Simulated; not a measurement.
## Bands by layer and vacuum level of the (001) face of SnSb (slab Sn6Sb5)

Aim: the bands that angle-resolved photoemission would see on the (001) face of SnSb (slab Sn6Sb5), and the vacuum level.

Calculated with an electronic-structure code; DFT, PBEsol, plane-wave PAW, default files, scalar-relativistic, in the first sound run; inputs show where later runs differ.

The database entry behind the starting cell is an old determination (1935), so it need not match the best structure at ambient conditions.

### Step 1. Set-up

Symmetry: R-3m, No. 166, trigonal system. The conventional cell has a = 4.307 Å, b = 4.307 Å, c = 10.721 Å, α = 90.00°, β = 90.00°, γ = 120.00°. Nearest to Sb lie 6 Sn at 3.06 Å. Nearest to Sn lie 6 Sb at 3.06 Å. Farther neighbours are not listed.

### Step 2. The crystal that the slab is cut from

The crystal itself, as given and without relaxation, is the reference for what the surface changes.

input.yaml

```yaml
crystal:
  lattice:
    - [2.1534146819, 1.2432745463, 3.5737473948]
    - [-2.1534146819, 1.2432745463, 3.5737473948]
    - [0.0, -2.4865490925, 3.5737473948]
  atoms:
    - { symbol: Sb, position: [0.5, 0.5, 0.5] }
    - { symbol: Sn, position: [0.0, 0.0, 0.0] }
kpoints:
  mp_grid: { grid: [6, 6, 6] }
scf:
  occupations: { method: fermi_dirac, width: 0.05 }
  n_extra_bands: 4
hamiltonian:
  xc: pbesol
  pseudopotentials: { kind: paw }
output:
  forces: true
  stress: true
```

Run with:

```
$ dft run input.yaml --threads 4 --pin off --max-ram 14336MiB --backend cpu --events-out ev --progress --plain --runs-dir out
```

Numbers of over 12 decimals in the logs are rounded to 6 here.

What it wrote:

```text
scf.n_extra_bands = 4 over 15 filled bands (N_el = 29.0): the run solves 19 bands
Engine: dft, aarch64-unknown-linux-gnu
Pseudopotentials: kind: paw
Pseudopotential: Sb, paw, valence charge 15, recommended cutoff 420 eV (normal), Sb.paw
Pseudopotential: Sn, paw, valence charge 14, recommended cutoff 420 eV (normal), Sn.paw
Functional definition: PBEsol
  exchange = pbesol_x
  correlation = pbesol_c
Crystal: 2 atoms, lattice volume = 57.408 Å³
Basis set: ecut = 420 eV, 1115 PW (Γ), exchange–correlation on 60×60×60 points (8 copies of the dense FFT grid, shifted against one another)
Bands: 19, of which v1, the nominal top of the filled ones, is band 15 counted from 1 (14 counted from 0)
Symmetry: 12 space group operations
Space group: R-3m (ITA 166), of the structure as read, at distance tolerance 3.9e-5 Å
k-points: 32 of 216
Non-local potential: Sb, projectors of the file, l = 0: 2, l = 1: 2, l = 2: 2, l = 3: 2
Non-local potential: Sn, projectors of the file, l = 0: 2, l = 1: 2, l = 2: 2, l = 3: 2
PAW form: soft (Blöchl's): semilocal exchange-correlation on the pseudo side does not see the compensation charge
PAW frozen core: Sb, regenerated for the run's functional, and the local potential with it (the file was generated under x = pbe(κ = 0.804, μ = 0.219515), c = pbe(β = 0.066725))
PAW frozen core: Sn, regenerated for the run's functional, and the local potential with it (the file was generated under x = pbe(κ = 0.804, μ = 0.219515), c = pbe(β = 0.066725))
PAW one-centre angular grid: Sb, 590 points (default); XC on 64 Gauss nodes
PAW one-centre angular grid: Sn, 590 points (default); XC on 64 Gauss nodes
Initial density: superposition of atomic densities (neutral atoms: chi_scale 0, normalization atom), corrected by the library's trained network
Initial wavefunctions: pseudopotential atomic-orbital guess
Functional: x = pbesol(κ = 0.804, μ = 0.123457), c = pbesol(β = 0.046)
SCF iter   1: F=—  HF=-12357.914776 eV  |F-HF|=—  |Δ(HF+E_count)|=         —  Δρ=2.68e-3  dr2=4.32e-3  ethr=1.77e-3  ⟨swp⟩=6.5  Hψ=3212  notcnv=0
preconditioner: auto → Kerker (q_TF=auto, 2.435 Å⁻¹)  [metal: Δε(μ)=0.063 eV  Ē_g=17.536 eV  σ=0.050 eV  W_gap=0.29  n_scr=14 (ndim 8)  ℏωp=21.4 eV  f_vac=0.000  D(μ)=1.16/eV (n_scr^D=8)]
SCF iter   2: F=—  HF=-12357.911677 eV  |F-HF|=—  |Δ(HF+E_count)|=   3.10e-3  Δρ=1.62e-3  dr2=1.88e-3  ethr=1.49e-5  ⟨swp⟩=2.4  Hψ=1169  notcnv=0
SCF iter   3: F=—  HF=-12357.911100 eV  |F-HF|=—  |Δ(HF+E_count)|=   5.78e-4  Δρ=5.42e-4  dr2=1.01e-4  ethr=6.47e-6  ⟨swp⟩=2.0  Hψ=1069  notcnv=0
SCF iter   4: F=—  HF=-12357.911039 eV  |F-HF|=—  |Δ(HF+E_count)|=   6.07e-5  Δρ=1.96e-4  dr2=4.12e-5  ethr=3.49e-7  ⟨swp⟩=2.0  Hψ=1069  notcnv=0
SCF iter   5: F=—  HF=-12357.911032 eV  |F-HF|=—  |Δ(HF+E_count)|=   6.68e-6  Δρ=1.09e-4  dr2=1.07e-5  ethr=1.42e-7  ⟨swp⟩=1.0  Hψ=606  notcnv=0
SCF iter   6: F=—  HF=-12357.911030 eV  |F-HF|=—  |Δ(HF+E_count)|=   1.89e-6  Δρ=2.59e-5  dr2=5.81e-7  ethr=3.68e-8  ⟨swp⟩=2.5  Hψ=908  notcnv=0
SCF iter   7: F=-12357.911030 eV  HF=-12357.911030 eV  |F-HF|=3.71e-9  |Δ(HF+E_count)|=   4.04e-8  Δρ=4.03e-6  dr2=1.33e-8  ethr=3.45e-10  ⟨swp⟩=5.0  Hψ=2240  notcnv=0
SCF 1 converged in 7 iterations: F = -12357.911030 eV  dr2 = 1.33e-8
  greatest PAW one-centre occupation: 0.996 electrons in one spin orbital (limit 2), on the Sb atom at site 0 (counted from 0), in its partial waves of l = 2
SCF converged after 7 iterations
Free energy (F): -12357.911030 eV
Harris-Foulkes:  -12357.911030 eV  (|F-HF|=3.71e-9)
Internal energy: -12357.902027 eV  (E = F + TS)
E sigma→0 (E₀):  -12357.906529 eV
Entropy (-TS):   -0.009003 eV (-4.502 meV/atom)
Fermi energy:    9.814038 eV
--- Per-component energies (eV) ---
  E_band       = -255.174325
  E_kinetic    = 394.360517
  E_local      = -2454.104452  (includes V_loc(G=0)·N_el)
  E_nonlocal   = 333.854063
  E_hartree    = 1256.735524
  E_xc         = -516.810001
  E_vxc        = -193.644152  (∫ρ·V_xc dr)
  E_paw        = -8564.927413  (= ΣΔE_a)
  E_vpaw       = -849.117930  (= ΣTr[D̂ρ^β])
  E_aug_tail   = -0.000002  (compensation charges beyond the density's cutoff)
  E_ewald      = -2807.626961
  E_core_change = 0.616697  (= ΣΔE_core)
  E_smearing   = -0.009003  (= −TS)
  E_closure    = -0.000000  (closes the sum)
  Σ components = -12357.911030   (vs F -12357.911030, Δ=0.00e0)
--- Forces (eV/Å), atoms counted from 1 ---
  atom   1  Sb    -0.00000000     0.00000000     0.00000000
  atom   2  Sn     0.00000000     0.00000000    -0.00000000
  max |Σ_I F_I| component: 3.34e-29 eV/Å
--- Stress (GPa, compression-positive) ---
       -0.956056      -0.000000      -0.000000
       -0.000000      -0.956056      -0.000000
       -0.000000      -0.000000      -1.522991
  P = ⅓ Tr σ = -1.1450 GPa (-11.450 kbar)
```

Wall time 0.59 s (4 threads of Arm Neoverse V2, shared host); peak memory 0.36 GiB; 1.8 s of CPU time.

This step gave:

- free energy: -12357.9110 eV
- energy at zero smearing: -12357.9065 eV
- smearing term TS: 0.009003 eV
- Fermi energy: 9.814 eV
- symmetry operations: 12
- pressure: -1.145 GPa

The run ends at a pressure of -1.15 GPa.

### Step 3. Relaxing the atoms

System of this step: Sn6Sb5. The cell holds 11 atoms: 6 Sn and 5 Sb. Its edges and angles: a = 4.307 Å, b = 4.307 Å, c = 31.869 Å, α = 90.0°, β = 90.0°, γ = 120.0°. It derives from SnSb. How the cell was made: not stoichiometric; both faces alike. Regions: L1, 1 atom (1 Sn); L2, 1 atom (1 Sb); L3, 1 atom (1 Sn); mid, 1 atom (1 Sb); rest, 7 atoms (3 Sb and 4 Sn). Vacuum lies along c.

Levels and vacuum steps follow bond lengths, so the atoms are relaxed first. 5 atoms are held to stand for the bulk.

input.yaml

```yaml
crystal:
  lattice:
    - [4.3068293638, 0.0, 0.0]
    - [-2.1534146819, 3.7298236388, 0.0]
    - [0.0, 0.0, 31.868736974]
  atoms:
    - { symbol: Sn, position: [0.0, 0.0, 0.780348998] }
    - { symbol: Sb, position: [0.333333333, 0.666666667, 0.724279199] }
    - { symbol: Sn, position: [0.666666667, 0.333333333, 0.668209399] }
    - { symbol: Sb, position: [0.0, 0.0, 0.612139599] }
    - { symbol: Sn, position: [0.333333333, 0.666666667, 0.5560698] }
    - { symbol: Sb, position: [0.666666667, 0.333333333, 0.5] }
    - { symbol: Sn, position: [0.0, 0.0, 0.4439302] }
    - { symbol: Sb, position: [0.333333333, 0.666666667, 0.387860401] }
    - { symbol: Sn, position: [0.666666667, 0.333333333, 0.331790601] }
    - { symbol: Sb, position: [0.0, 0.0, 0.275720801] }
    - { symbol: Sn, position: [0.333333333, 0.666666667, 0.219651002] }
kpoints:
  mp_grid: { grid: [12, 12, 1] }
scf:
  occupations: { method: fermi_dirac, width: 0.05 }
  n_extra_bands: 10
hamiltonian:
  xc: pbesol
  pseudopotentials: { kind: paw }
output:
  forces: true
  write_potential: true
  volumetric_format: []
relax:
  f_tol: 0.03
  max_steps: 45
  constraints: [{ sites: [3, 4, 5, 6, 7] }]
```

What it wrote:

```text
[...]
Crystal: 11 atoms, lattice volume = 511.930 Å³
Basis set: ecut = 420 eV, 9977 PW (Γ), exchange–correlation on 60×60×432 points (8 copies of the dense FFT grid, shifted against one another)
Bands: 90, of which v1, the nominal top of the filled ones, is band 80 counted from 1 (79 counted from 0)
Symmetry: 12 space group operations
[...]
k-points: 19 of 144
[...]
SCF iter   1: F=—  HF=-67738.204035 eV  |F-HF|=—  |Δ(HF+E_count)|=         —  Δρ=2.02e-3  dr2=2.86e-1  ethr=1.77e-3  ⟨swp⟩=9.4  Hψ=7522  notcnv=0  defer=9
[...]
SCF iter   6: F=-67738.177886 eV  HF=-67738.177888 eV  |F-HF|=1.31e-6  |Δ(HF+E_count)|=   1.57e-6  Δρ=9.12e-6  dr2=1.59e-6  ethr=9.25e-9  ⟨swp⟩=10.1  Hψ=14770  notcnv=0
SCF 1 converged in 6 iterations: F = -67738.177886 eV  dr2 = 1.59e-6
[...]
relax step   1: F+E_penalty+E_count = -67738.17788629 eV  Δ(F+E_penalty+E_count) = +0.000e0 eV  max|allowed force component| = 7.688e-1 eV/Å  Δτ_max = 0.0000 Å  (6 SCF iters, dr2 threshold 2.25e-5 eV, accepted)
[...]
iter 1 solved again at ethr=2.12e-4 eV; its pass at ethr=3.10e-3 eV (dr2=3.37e-1 eV) is discarded
[...]
SCF iter   5: F=-67738.344610 eV  HF=-67738.344616 eV  |F-HF|=5.74e-6  |Δ(HF+E_count)|=   1.90e-5  Δρ=2.29e-5  dr2=7.77e-6  ethr=2.32e-8  ⟨swp⟩=11.3  Hψ=16690  notcnv=0
SCF 2 converged in 5 iterations: F = -67738.344610 eV  dr2 = 7.77e-6
relax step   2: F+E_penalty+E_count = -67738.34461005 eV  Δ(F+E_penalty+E_count) = -1.667e-1 eV  max|allowed force component| = 1.292e-1 eV/Å  Δτ_max = 0.1264 Å  (5 SCF iters, dr2 threshold 3.69e-5 eV, accepted)
SCF iter   1: F=—  HF=-67738.351422 eV  |F-HF|=—  |Δ(HF+E_count)|=         —  Δρ=1.42e-3  dr2=3.53e-2  ethr=1.04e-3  ⟨swp⟩=4.1  Hψ=3317  notcnv=0  defer=47
[...]
SCF iter   6: F=-67738.348172 eV  HF=-67738.348172 eV  |F-HF|=1.93e-7  |Δ(HF+E_count)|=   1.16e-6  Δρ=4.91e-6  dr2=3.85e-7  ethr=6.56e-10  ⟨swp⟩=10.2  Hψ=14021  notcnv=0
SCF 3 converged in 6 iterations: F = -67738.348172 eV  dr2 = 3.85e-7
relax step   3: F+E_penalty+E_count = -67738.34817211 eV  Δ(F+E_penalty+E_count) = -3.562e-3 eV  max|allowed force component| = 3.222e-2 eV/Å  Δτ_max = 0.0876 Å  (6 SCF iters, dr2 threshold 1.04e-6 eV, accepted)
SCF iter   1: F=—  HF=-67738.350578 eV  |F-HF|=—  |Δ(HF+E_count)|=         —  Δρ=5.55e-4  dr2=5.05e-3  ethr=3.59e-5  ⟨swp⟩=4.0  Hψ=3193  notcnv=0  defer=48
[...]
SCF iter   6: F=-67738.350102 eV  HF=-67738.350102 eV  |F-HF|=8.12e-9  |Δ(HF+E_count)|=   2.01e-9  Δρ=1.27e-6  dr2=9.85e-9  ethr=6.29e-11  ⟨swp⟩=10.6  Hψ=12440  notcnv=0
SCF 4 converged in 6 iterations: F = -67738.350102 eV  dr2 = 9.85e-9
relax step   4: F+E_penalty+E_count = -67738.35010244 eV  Δ(F+E_penalty+E_count) = -1.930e-3 eV  max|allowed force component| = 3.428e-3 eV/Å  Δτ_max = 0.0309 Å  (6 SCF iters, accepted)
NSCF: frozen V_eff on 19 k-points
the band table was solved once a step of the walk had ended and its energy, with any forces and stress, was formed, with the checks that follow a solve (7996 applications of the Hamiltonian). They found nothing against the state; the energy, forces and stress were not computed again (output.eigenvalues in the input reference)
WARN: The output density's exchange-correlation potential varies sharply where the density is thin. Do not read a vacuum level from v_tot or v_xc, or from such a field of the output density. On a cell that repeats whose density bears no net charge and no dipole along the vacuum's axis use v_es (v_loc + v_h of the components); under efield.dipole_correction with no amplitude use v_es + v_field, which holds any externa [...]
SCF converged after 6 iterations
Free energy (F): -67738.350102 eV
[...]
Internal energy: -67738.296076 eV  (E = F + TS)
E sigma→0 (E₀):  -67738.323089 eV
Entropy (-TS):   -0.054026 eV (-4.911 meV/atom)
Fermi energy:    4.396484 eV
[...]
--- Forces (eV/Å), atoms counted from 1 ---
  atom   1  Sn    -0.00000000    -0.00000000    -0.00199054
  atom   2  Sb     0.00000000    -0.00000000    -0.00342835
  atom   3  Sn     0.00000000     0.00000000    -0.00197116
  atom   4  Sb     0.00000000    -0.00000000     0.02866248
  atom   5  Sn     0.00000000     0.00000000    -0.11419151
  atom   6  Sb     0.00000000     0.00000000     0.00000000
  atom   7  Sn     0.00000000    -0.00000000     0.11419151
  atom   8  Sb     0.00000000     0.00000000    -0.02866248
  atom   9  Sn     0.00000000    -0.00000000     0.00197116
  atom  10  Sb    -0.00000000     0.00000000     0.00342835
  atom  11  Sn    -0.00000000     0.00000000     0.00199054
  max |Σ_I F_I| component: 2.60e-17 eV/Å
--- Band table (eV; the first three rows and the last of 19) ---
  k-point 0: bands = [... 76 lower, 4.2223, 4.4446, 4.9805, 5.3782, 5.5187, 5.5396, 5.5396, 5.6048, ... 6 higher]
  k-point 1: bands = [... 76 lower, 4.3102, 4.6370, 4.8850, 5.1385, 5.4851, 5.6884, 5.8837, 6.0977, ... 6 higher]
  k-point 2: bands = [... 76 lower, 4.0066, 4.2527, 4.2607, 4.8174, 5.3503, 5.8531, 5.8819, 6.3852, ... 6 higher]
  k-point 18: bands = [... 76 lower, 3.0317, 3.0317, 3.6380, 4.1560, 4.1560, 5.4301, 5.9625, 5.9625, ... 6 higher]
--- Relaxed structure (4 steps of the walk, 4 accepted, 0 SCFs on fresh bases) ---
  F+E_penalty+E_count = -67738.35010244 eV   max|allowed force component| = 3.428e-3 eV/Å
  atoms:
    - { symbol: Sn, position: [-1.2616170729089409e-17, -2.6761574283617543e-18, 0.777426] }
    - { symbol: Sb, position: [0.333333, 0.666667, 0.727912] }
    - { symbol: Sn, position: [0.666667, 0.333333, 0.665658] }
    - { symbol: Sb, position: [-1.2616170729089404e-17, -2.6761574283617443e-18, 0.612140] }
    - { symbol: Sn, position: [0.333333, 0.666667, 0.556070] }
    - { symbol: Sb, position: [0.666667, 0.333333, 0.500000] }
[...]
- { symbol: Sb, position: [0.333333, 0.666667, 0.387860] }
    - { symbol: Sn, position: [0.666667, 0.333333, 0.334342] }
    - { symbol: Sb, position: [-1.26161707290894e-17, -2.676157428361734e-18, 0.272088] }
    - { symbol: Sn, position: [0.333333, 0.666667, 0.222574] }
```

The job ended after 43 s (4 threads; peak memory 1.7 GiB).

Relaxation path:

```tsv
step	energy less that of the first step (eV)	largest force component (eV/Å)
1	0.0000	0.7688
2	-0.1667	0.1292
3	-0.1703	0.0322
4	-0.1722	0.0034
```

Forces are held to the 12 operations that the run works with; a distortion that breaks them can't arise in this run.

The atoms that moved most (Å):

```tsv
atom	dx	dy	dz	length
Sb10	0.000	0.000	-0.116	0.116
Sb2	0.000	0.000	0.116	0.116
Sn1	0.000	0.000	-0.093	0.093
Sn11	0.000	0.000	0.093	0.093
Sn3	0.000	0.000	-0.081	0.081
Sn9	0.000	0.000	0.081	0.081
```

The relaxed structure:

```cif
data_structure
_symmetry_space_group_name_H-M 'P 1'
_symmetry_Int_Tables_number 1
_cell_length_a 4.3068
_cell_length_b 4.3068
_cell_length_c 31.8687
_cell_angle_alpha 90.000
_cell_angle_beta 90.000
_cell_angle_gamma 120.000
_cell_volume 511.93
loop_
_atom_site_label
_atom_site_type_symbol
_atom_site_fract_x
_atom_site_fract_y
_atom_site_fract_z
_atom_site_occupancy
Sn1 Sn 0.00000 0.00000 0.77743 1
Sb2 Sb 0.33333 0.66667 0.72791 1
Sn3 Sn 0.66667 0.33333 0.66566 1
Sb4 Sb 0.00000 0.00000 0.61214 1
Sn5 Sn 0.33333 0.66667 0.55607 1
Sb6 Sb 0.66667 0.33333 0.50000 1
Sn7 Sn 0.00000 0.00000 0.44393 1
Sb8 Sb 0.33333 0.66667 0.38786 1
Sn9 Sn 0.66667 0.33333 0.33434 1
Sb10 Sb 0.00000 0.00000 0.27209 1
Sn11 Sn 0.33333 0.66667 0.22257 1
```

Numbers from this step:

```yaml
free_energy: -67738.3501 eV
energy_at_zero_smearing: -67738.3231 eV
smearing_term_ts: 0.05403 eV
fermi_energy: 4.396 eV
work_function_upper_face: 4.459 eV
work_function_lower_face: 4.459 eV
```

The relaxation ends 16 meV an atom lower, with a largest force component of 0.0034 eV/Å on the free atoms.

### Step 4. Layer-resolved bands, DOS and potential

The main run: bands along the zone's path, each state's share in the top and middle regions, the DOS and the planar potential.

input.yaml

```yaml
crystal:
  lattice:
    - [4.3068293638, 0.0, 0.0]
    - [-2.1534146819, 3.7298236388, 0.0]
    - [0.0, 0.0, 31.868736974]
  atoms:
    - { symbol: Sn, position: [0.0, 0.0, 0.7774260794] }
    - { symbol: Sb, position: [0.3333333333, 0.6666666667, 0.7279115444] }
    - { symbol: Sn, position: [0.6666666667, 0.3333333333, 0.6656579271] }
    - { symbol: Sb, position: [0.0, 0.0, 0.612139599] }
    - { symbol: Sn, position: [0.3333333333, 0.6666666667, 0.5560698] }
    - { symbol: Sb, position: [0.6666666667, 0.3333333333, 0.5] }
    - { symbol: Sn, position: [0.0, 0.0, 0.4439302] }
    - { symbol: Sb, position: [0.3333333333, 0.6666666667, 0.387860401] }
    - { symbol: Sn, position: [0.6666666667, 0.3333333333, 0.3343420729] }
    - { symbol: Sb, position: [0.0, 0.0, 0.2720884556] }
    - { symbol: Sn, position: [0.3333333333, 0.6666666667, 0.2225739206] }
kpoints:
  mp_grid: { grid: [12, 12, 1] }
scf:
  occupations: { method: fermi_dirac, width: 0.05 }
  n_extra_bands: 18
hamiltonian:
  xc: pbesol
  pseudopotentials: { kind: paw }
output:
  forces: true
  write_potential: true
  volumetric_format: []
  dos:
    projected: true
    de: 0.05
    e_range: [-30, 12]
    method: { smearing: { sigma: 0.15, scheme: gaussian } }
  eigenstates:
    kpoints:
      - [0.33333333, 0.33333333, 0.0]
      - [0.3125, 0.3125, 0.0]
      - [0.29166667, 0.29166667, 0.0]
      - [0.27083333, 0.27083333, 0.0]
      - [0.25, 0.25, 0.0]
      - [0.22916667, 0.22916667, 0.0]
      # [... 30 more points ...]
      - [0.375, 0.25, 0.0]
      - [0.35416667, 0.29166667, 0.0]
    e_range: [-8.0, 4.0]
    unfold:
      supercell_matrix: [[1, 0, 0], [0, 1, 0], [0, 0, 1]]
      layers:
        axis: 3
        edges: [0.097059, 0.303215, 0.419357, 0.580643, 0.696783, 0.90294]
```

What it wrote:

```text
[...]
Crystal: 11 atoms, lattice volume = 511.930 Å³
Basis set: ecut = 420 eV, 9977 PW (Γ), exchange–correlation on 60×60×432 points (8 copies of the dense FFT grid, shifted against one another)
Bands: 98, of which v1, the nominal top of the filled ones, is band 80 counted from 1 (79 counted from 0)
Symmetry: 12 space group operations
[...]
k-points: 19 of 144
[...]
SCF iter   1: F=—  HF=-67738.386413 eV  |F-HF|=—  |Δ(HF+E_count)|=         —  Δρ=2.29e-3  dr2=5.14e-1  ethr=1.77e-3  ⟨swp⟩=7.0  Hψ=7579  notcnv=0  defer=67
[...]
SCF iter   7: F=-67738.350102 eV  HF=-67738.350102 eV  |F-HF|=3.30e-8  |Δ(HF+E_count)|=   3.90e-8  Δρ=2.87e-6  dr2=3.94e-8  ethr=6.29e-11  ⟨swp⟩=21.5  Hψ=17967  notcnv=0
SCF 1 converged in 7 iterations: F = -67738.350102 eV  dr2 = 3.94e-8
[...]
SCF converged after 7 iterations
Free energy (F): -67738.350102 eV
[...]
Internal energy: -67738.296076 eV  (E = F + TS)
E sigma→0 (E₀):  -67738.323089 eV
Entropy (-TS):   -0.054026 eV (-4.911 meV/atom)
Fermi energy:    4.396474 eV
[...]
--- Forces (eV/Å), atoms counted from 1 ---
  atom   1  Sn    -0.00000000    -0.00000000    -0.00198843
  atom   2  Sb    -0.00000000    -0.00000000    -0.00342244
  atom   3  Sn     0.00000000     0.00000000    -0.00198444
  atom   4  Sb    -0.00000000    -0.00000000     0.02866436
  atom   5  Sn     0.00000000     0.00000000    -0.11418521
  atom   6  Sb     0.00000000     0.00000000     0.00000000
  atom   7  Sn     0.00000000    -0.00000000     0.11418521
  atom   8  Sb    -0.00000000     0.00000000    -0.02866436
  atom   9  Sn     0.00000000    -0.00000000     0.00198444
  atom  10  Sb     0.00000000     0.00000000     0.00342244
  atom  11  Sn     0.00000000     0.00000000     0.00198843
  max |Σ_I F_I| component: 2.30e-17 eV/Å
--- Band table (eV; the first three rows and the last of 19) ---
  k-point 0: bands = [... 76 lower, 4.2223, 4.4445, 4.9805, 5.3782, 5.5187, 5.5396, 5.5396, 5.6048, ... 14 higher]
  k-point 1: bands = [... 76 lower, 4.3102, 4.6370, 4.8850, 5.1385, 5.4851, 5.6884, 5.8837, 6.0977, ... 14 higher]
  k-point 2: bands = [... 76 lower, 4.0066, 4.2527, 4.2607, 4.8173, 5.3502, 5.8531, 5.8819, 6.3851, ... 14 higher]
  k-point 18: bands = [... 76 lower, 3.0317, 3.0317, 3.6380, 4.1560, 4.1560, 5.4301, 5.9625, 5.9625, ... 14 higher]
```

Wall time 42 s (4 threads); peak memory 2.1 GiB; 2.8 min of CPU time.

This step gave:

```yaml
zero_of_energy: Fermi level
share_of_occupied_states_in_no_projected_shell: 0.0021 of the occupied states in the window
dos_at_the_fermi_level: 6.542 states/eV/cell
```

A(k,E), total over k along the path and E. Zero: Fermi level.

Ten even steps from '0' (0.4 eV⁻¹) to '9' (9.9 eV⁻¹), each cell a mean:
```
111122213433333333333333231211
222222333344343443322233312222
122211233444444433333222123221
211222233444445433222221222112
222222222235664322222222222222
000001112344443211111222211000
001122233323333321111111111100
222222333357985544432211122222
121222223567677554333222222211
322223234442113544444343322233
122222333310001234443333333211
222223333100000122234444432222
233332331000110011112222333322
333323210010000001111111123333
433221000111111110011111111234
111100001100000011001111111111
000000021110000111100001100000
000001211000000001121111000000
000013211110000111112211111000
112342100000000000111111122211
445422111110000111112111112344
321000010000000001001111112223
```
Columns: k along the path (Å⁻¹) from 0 to 2.30; rows upwards: E (eV) from -7.7 to 3.49.

(Part 1 of 3 ends here.)

[Logs are printed without paths, hosts, clocks, repeated set-up lines and the standing remarks that a program may print on its own settings, such as how far it seeks lower states.]

[Hosts, paths, dates, database ids (printed as entryN), source tags and the programs' standing remarks are cut or masked in the printed files.]

[Maps of the electrostatic potential energy from the program leave out the sawtooth potential of an applied field or a dipole correction, so their vacuum need not be flat; work functions include it.]
